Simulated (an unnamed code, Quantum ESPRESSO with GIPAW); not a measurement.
# AlCl3: NMR parameters from first principles

Wanted: NMR shieldings and quadrupolar couplings for each site of AlCl3.

Calculated with Quantum ESPRESSO with GIPAW 8.0dev (patched build); DFT, PBEsol, plane-wave PAW (pslibrary 1.0.0 recipes), scalar-relativistic, GIPAW; a patched development version of the program.

**1. The structure**

It takes space group C2/m (No. 12, monoclinic). The conventional cell has a = 5.914 Å, b = 10.234 Å, c = 6.148 Å, α = 90.00°, β = 108.25°, γ = 90.00°. Nearest to Cl lie 2 Al at 2.32 Å. Cl has 2 Al at 2.32 Å nearest. Nearest to Al lie 6 Cl at 2.32 Å. Farther neighbours and most contacts between anions are not listed.

The cell is an entry of the Crystallography Open Database.

This structure had its atoms relaxed beforehand (DFT, PBEsol, plane-wave PAW (pslibrary 1.0.0 recipes), Quantum ESPRESSO with GIPAW), starting from the database entry, since shieldings follow bond lengths closely.

**2. Ground state**

First the ground state. The response equations take the occupied wavefunctions as exact, so conv_thr is set much tighter than for an energy. No empty states are asked for: the response is solved without them. The mesh has a spacing of 0.43 Å⁻¹ at most. The PAW files were made with ld1.x from the pslibrary 1.0.0 recipes, with GIPAW reconstruction switched on.

The input, scf.in:

```
&control
  calculation = 'scf'
  prefix = 'x'
  outdir = './tmp/'
  pseudo_dir = './'
/
&system
  ibrav = 0
  nat = 8
  ntyp = 2
  ecutwfc = 55
  ecutrho = 330
  nbnd = 24
/
&electrons
  conv_thr = 1.0d-10
  mixing_beta = 0.7
  electron_maxstep = 100
/
ATOMIC_SPECIES
  Cl 35.450 Cl.pbesol-n-kjpaw_psl.1.0.0-gipaw.UPF
  Al 26.982 Al.pbesol-n-kjpaw_psl.1.0.0-gipaw.UPF
CELL_PARAMETERS angstrom
  2.95700000 -5.11700000 0.00000000
  2.95700000 5.11700000 0.00000000
  -1.92533108 0.00000000 5.83875023
ATOMIC_POSITIONS crystal
  Cl 0.78414190 0.78414190 0.77209043
  Cl 0.21585810 0.21585810 0.22790957
  Cl 0.42646723 0.06951725 0.77384515
  Cl 0.93048275 0.57353277 0.22615485
  Cl 0.57353277 0.93048275 0.22615485
  Cl 0.06951725 0.42646723 0.77384515
  Al 0.16656727 0.83343273 0.00000000
  Al 0.83343273 0.16656727 0.00000000
K_POINTS automatic
  3 3 3 0 0 0
```

Command:

```console
> mpirun -np 4 pw.x -nk 4 -in scf.in > scf.out
```

The program printed:

```text
using ibrav=0 with symmetry is DISCOURAGED, use correct ibrav instead

     bravais-lattice index     =            0
     lattice parameter (alat)  =      11.1682  a.u.
     unit-cell volume          =    1192.3760 (a.u.)^3
     number of atoms/cell      =            8
     number of atomic types    =            2
     number of electrons       =        48.00
     number of Kohn-Sham states=           24
     kinetic-energy cutoff     =      55.0000  Ry
     charge density cutoff     =     330.0000  Ry
     scf convergence threshold =      1.0E-10
     mixing beta               =       0.7000
     number of iterations used =            8  plain     mixing
     Exchange-correlation= SLA-PW-PSX-PSC
                           (   1   4  10   8   0   0   0)
[...]
Cl                7.00    35.45000     Cl( 1.00)
     Al                3.00    26.98200     Al( 1.00)

      4 Sym. Ops., with inversion, found
[...]
number of k points=    10
[...]
Dense  grid:   120683 G-vectors     FFT dimensions: (  72,  72,  72)

     Smooth grid:    65749 G-vectors     FFT dimensions: (  54,  54,  60)

     Check: negative core charge=   -0.000001

     Initial potential from superposition of free atoms

     starting charge      47.9956, renormalised to      48.0000
     Starting wfcs are   32 randomized atomic wfcs

     Self-consistent Calculation

     iteration #  1     ecut=    55.00 Ry     beta= 0.70
     Davidson diagonalization with overlap
     ethr =  1.00E-02,  avg # of iterations =  2.0

     Threshold (ethr) on eigenvalues was too large:
     Diagonalizing with lowered threshold

     Davidson diagonalization with overlap
     ethr =  3.59E-04,  avg # of iterations =  3.2

     total energy              =    -545.40782545 Ry
     estimated scf accuracy    <       0.15204135 Ry

     iteration #  2     ecut=    55.00 Ry     beta= 0.70
     Davidson diagonalization with overlap
     ethr =  3.17E-04,  avg # of iterations =  2.3

     total energy              =    -545.44517579 Ry
     estimated scf accuracy    <       0.02782012 Ry

     iteration #  3     ecut=    55.00 Ry     beta= 0.70
[...]
total energy              =    -545.45033349 Ry
     estimated scf accuracy    <       0.00138962 Ry

[...]
total energy              =    -545.45073431 Ry
[...]
iteration # 10     ecut=    55.00 Ry     beta= 0.70
     Davidson diagonalization with overlap
     ethr =  5.01E-12,  avg # of iterations =  4.2

     total energy              =    -545.45073431 Ry
     estimated scf accuracy    <          3.8E-10 Ry

     iteration # 11     ecut=    55.00 Ry     beta= 0.70
     Davidson diagonalization with overlap
     ethr =  7.96E-13,  avg # of iterations =  2.0

     End of self-consistent calculation
     [one-electron energies left out]

!    total energy              =    -545.45073431 Ry
     total all-electron energy =     -6500.044624 Ry
     estimated scf accuracy    <          3.4E-11 Ry

     The total energy is the sum of the following terms:
     one-electron contribution =     -25.59441377 Ry
     hartree contribution      =      36.34461425 Ry
     xc contribution           =     -69.73679788 Ry
     ewald contribution        =    -154.26956652 Ry
     one-center paw contrib.   =    -332.19457040 Ry

     convergence has been achieved in  11 iterations
[...]
JOB DONE.
```

Run time: 34 s. Hardware: 4 MPI ranks of Arm Neoverse V1, shared host; peak memory 0.94 GiB; 2.3 min of CPU time.

It converged in 11 cycles to an estimated accuracy of 3e-11 Ry, on 10 irreducible k-points.

**3. Magnetic response**

The job finds the current that a weak uniform field induces (applied as a long wave, q_gipaw) and the field that this current makes at each nucleus. On atoms with p or d valence electrons much of the paramagnetic part arises close to the nucleus, where the PAW partial waves rebuild the true states. pawproj makes the reconstruction use the PAW data sets' own projectors.

The input, nmr.in:

```
&inputgipaw
  job = 'nmr'
  prefix = 'x'
  tmp_dir = './tmp/'
  restart_mode = 'from_scratch'
  verbosity = 'low'
  q_gipaw = 0.01
  spline_ps = .true.
  conv_threshold = 1.0d-14
  use_nmr_macroscopic_shape = .false.
  pawproj(1) = .true.
  pawproj(2) = .true.
/
```

Command:

```console
> mpirun -np 4 gipaw.x -in nmr.in > nmr.out
```

The program printed:

```text
[banner, memory and clock lines left out]
[a note of our patched build left out]

     Parallelizing q-star over 1 images

     IMPORTANT: XC functional enforced from input :
     Exchange-correlation= PBESOL
                           (   1   4  10   8   0   0   0)
     Any further DFT definition will be discarded
     Please, verify this is what you really want

     Check: negative core charge=   -0.000001
[...]
alpha_pv=     29.5719 eV

     spline_ps is .false., expect some extrapolation errors

     q-space interpolation up to    66.00 Rydberg

     GIPAW job: nmr
     NMR macroscopic correction: no
[...]
Computing the magnetic susceptibility     isolve=0    ethr=  0.1000E-13
     Starting from scratch
     k-point #    1 of    10      pool #  1    cpu time:       1.3
[...]
End of magnetic susceptibility calculation

     f-sum rule (1st term):
           -51.8476          0.0000         -0.0016
            -0.0000        -51.8450          0.0000
            -0.0016          0.0000        -51.8247

     f-sum rule (2nd term):
            -0.8727          0.0000         -0.0000
             0.0000         -0.8726          0.0000
            -0.0000          0.0000         -0.8862

     f-sum rule (should be   -52.7005):
           -52.7203          0.0000         -0.0016
            -0.0000        -52.7176          0.0000
            -0.0016          0.0000        -52.7110

[... susceptibilities left out ...]
     Contributions to the NMR chemical shifts: -------------------------------

     Macroscopic shape contribution in ppm:                    0.00
             0.0000          0.0000          0.0000
             0.0000          0.0000          0.0000
             0.0000          0.0000          0.0000

     Core contribution in ppm:

     Atom  1  Cl  pos: (  0.533149 -0.000000  0.762788)  core sigma:        1049.87
     Atom  2  Cl  pos: (  0.141758 -0.000000  0.225164)  core sigma:        1049.87
     Atom  3  Cl  pos: ( -0.003939 -0.309057  0.764522)  core sigma:        1049.87
     Atom  4  Cl  pos: (  0.678847 -0.309057  0.223430)  core sigma:        1049.87
     Atom  5  Cl  pos: (  0.678847  0.309057  0.223430)  core sigma:        1049.87
     Atom  6  Cl  pos: ( -0.003939  0.309057  0.764522)  core sigma:        1049.87
     Atom  7  Al  pos: (  0.500342  0.577391  0.000000)  core sigma:         765.91
     Atom  8  Al  pos: (  0.500342 -0.577391  0.000000)  core sigma:         765.91

     Bare contribution in ppm:

     Atom  1  Cl  pos: (  0.533149 -0.000000  0.762788)  bare sigma:          46.99
[...]
Atom  2  Cl  pos: (  0.141758 -0.000000  0.225164)  bare sigma:          46.99
[...]
Atom  3  Cl  pos: ( -0.003939 -0.309057  0.764522)  bare sigma:          46.63
[...]
Atom  4  Cl  pos: (  0.678847 -0.309057  0.223430)  bare sigma:          46.63
[...]
Atom  5  Cl  pos: (  0.678847  0.309057  0.223430)  bare sigma:          46.63
[...]
Atom  6  Cl  pos: ( -0.003939  0.309057  0.764522)  bare sigma:          46.63
[...]
Atom  7  Al  pos: (  0.500342  0.577391  0.000000)  bare sigma:         -18.08
[...]
Atom  8  Al  pos: (  0.500342 -0.577391  0.000000)  bare sigma:         -18.08
[...]
Diamagnetic contribution in ppm:

     Atom  1  Cl  pos: (  0.533149 -0.000000  0.762788)  dia sigma:          -8.05
[...]
Atom  2  Cl  pos: (  0.141758 -0.000000  0.225164)  dia sigma:          -8.05
[...]
Atom  3  Cl  pos: ( -0.003939 -0.309057  0.764522)  dia sigma:          -8.05
[...]
Atom  4  Cl  pos: (  0.678847 -0.309057  0.223430)  dia sigma:          -8.05
[...]
Atom  5  Cl  pos: (  0.678847  0.309057  0.223430)  dia sigma:          -8.05
[...]
Atom  6  Cl  pos: ( -0.003939  0.309057  0.764522)  dia sigma:          -8.05
[...]
Atom  7  Al  pos: (  0.500342  0.577391  0.000000)  dia sigma:           1.92
[...]
Atom  8  Al  pos: (  0.500342 -0.577391  0.000000)  dia sigma:           1.92
[...]
Paramagnetic contribution in ppm:

     Atom  1  Cl  pos: (  0.533149 -0.000000  0.762788)  para sigma:        -656.57
[...]
Atom  2  Cl  pos: (  0.141758 -0.000000  0.225164)  para sigma:        -656.57
[...]
Atom  3  Cl  pos: ( -0.003939 -0.309057  0.764522)  para sigma:        -659.20
[...]
Atom  4  Cl  pos: (  0.678847 -0.309057  0.223430)  para sigma:        -659.20
[...]
Atom  5  Cl  pos: (  0.678847  0.309057  0.223430)  para sigma:        -659.20
[...]
Atom  6  Cl  pos: ( -0.003939  0.309057  0.764522)  para sigma:        -659.20
[...]
Atom  7  Al  pos: (  0.500342  0.577391  0.000000)  para sigma:        -224.53
[...]
Atom  8  Al  pos: (  0.500342 -0.577391  0.000000)  para sigma:        -224.53
[...]
Paramagnetic US occ-occ contribution in ppm:

     Atom  1  Cl  pos: (  0.533149 -0.000000  0.762788)  para_oo sigma:          -0.77
[...]
Atom  2  Cl  pos: (  0.141758 -0.000000  0.225164)  para_oo sigma:          -0.77
[...]
Atom  3  Cl  pos: ( -0.003939 -0.309057  0.764522)  para_oo sigma:          -0.77
[...]
Atom  4  Cl  pos: (  0.678847 -0.309057  0.223430)  para_oo sigma:          -0.77
[...]
Atom  5  Cl  pos: (  0.678847  0.309057  0.223430)  para_oo sigma:          -0.77
[...]
Atom  6  Cl  pos: ( -0.003939  0.309057  0.764522)  para_oo sigma:          -0.77
[...]
Atom  7  Al  pos: (  0.500342  0.577391  0.000000)  para_oo sigma:          -0.74
[...]
Atom  8  Al  pos: (  0.500342 -0.577391  0.000000)  para_oo sigma:          -0.74
[...]
Paramagnetic US L_R Q_R contribution in ppm:

     Atom  1  Cl  pos: (  0.533149 -0.000000  0.762788)  para_lq sigma:         160.67
[...]
Atom  2  Cl  pos: (  0.141758 -0.000000  0.225164)  para_lq sigma:         160.67
[...]
Atom  3  Cl  pos: ( -0.003939 -0.309057  0.764522)  para_lq sigma:         160.63
[...]
Atom  4  Cl  pos: (  0.678847 -0.309057  0.223430)  para_lq sigma:         160.63
[...]
Atom  5  Cl  pos: (  0.678847  0.309057  0.223430)  para_lq sigma:         160.63
[...]
Atom  6  Cl  pos: ( -0.003939  0.309057  0.764522)  para_lq sigma:         160.63
[...]
Atom  7  Al  pos: (  0.500342  0.577391  0.000000)  para_lq sigma:           7.93
[...]
Atom  8  Al  pos: (  0.500342 -0.577391  0.000000)  para_lq sigma:           7.93
[...]
Total NMR chemical shifts in ppm: ---------------------------------------
     (adopting the Simpson convention for anisotropy and asymmetry)-----------

     Atom  1  Cl  pos: (  0.533149 -0.000000  0.762788)  Total sigma:         592.13
           507.9437          0.0000         84.7209
            -0.0000        705.3287         -0.0000
            90.5674          0.0000        563.1313

     Cl      1    anisotropy:   -222.72    eta:    0.5247
[...]
Atom  2  Cl  pos: (  0.141758 -0.000000  0.225164)  Total sigma:         592.13
[... its tensor is left out ...]
     Atom  3  Cl  pos: ( -0.003939 -0.309057  0.764522)  Total sigma:         589.11
           650.4791        -85.2059        -43.3048
           -84.6533        555.4617        -75.8846
           -46.6550        -80.5927        561.3829

     Cl      3    anisotropy:   -225.05    eta:    0.4821
[...]
Atom  4  Cl  pos: (  0.678847 -0.309057  0.223430)  Total sigma:         589.11
[... its tensor is left out ...]
     Atom  5  Cl  pos: (  0.678847  0.309057  0.223430)  Total sigma:         589.11
[... its tensor is left out ...]
     Atom  6  Cl  pos: ( -0.003939  0.309057  0.764522)  Total sigma:         589.11
[... its tensor is left out ...]
     Atom  7  Al  pos: (  0.500342  0.577391  0.000000)  Total sigma:         532.40
           535.6013         -0.0000          0.0004
            -0.0000        535.5860          0.0000
             0.1172         -0.0000        526.0192

     Al      7    anisotropy:     -9.58    eta:    0.0025
[...]
Atom  8  Al  pos: (  0.500342 -0.577391  0.000000)  Total sigma:         532.40
[... its tensor is left out ...]
```

The job ended after 6.9 min (4 MPI ranks; peak memory 0.56 GiB).

The f-sum rule is met to 0.020 of 52.7 (0.04 %). Converged shieldings require that this miss be small, but a small miss does not prove them.

From the symmetric part of each tensor, with principal values σ11 ≤ σ22 ≤ σ33: σ_iso is their mean, the span is σ33 − σ11 and the skew 3(σ_iso − σ22)/span. (gipaw.x prints an anisotropy in another convention.)

```csv
site,atom no.,atoms in cell,σ_iso (ppm),span (ppm),skew
Cl(1),1,2,592.1,261.7,-0.40
Cl(2),3,4,589.1,261.2,-0.45
Al,7,2,532.4,9.6,-1.00
```

The macroscopic shape term is switched off. For a spherical sample the valence susceptibility of this run would add about 10 ppm to every site, a rough estimate, since the susceptibility converges slowly and lacks part of the PAW terms. Differences within the crystal don't depend on it, but shieldings of different compounds can't be compared to better than a few ppm without it.

In this run the largest span is that of Cl(1) (site symmetry m), with principal values 443.7, 627.4 and 705.3 ppm.

(Part 1 of 2 ends here.)

[Banner, clock, file and message-heading lines were taken out of the pw.x and gipaw.x logs.]

[Logs are printed without paths, hosts, clocks, repeated set-up lines and the standing remarks that a program may print on its own settings, such as how far it seeks lower states.]

[Hosts, paths, dates, database ids (printed as entryN), source tags and the programs' standing remarks are cut or masked in the printed files.]

[Where no reference line passes its bar on scatter, no shift is given, so a measured shift of this compound may stand uncompared.]
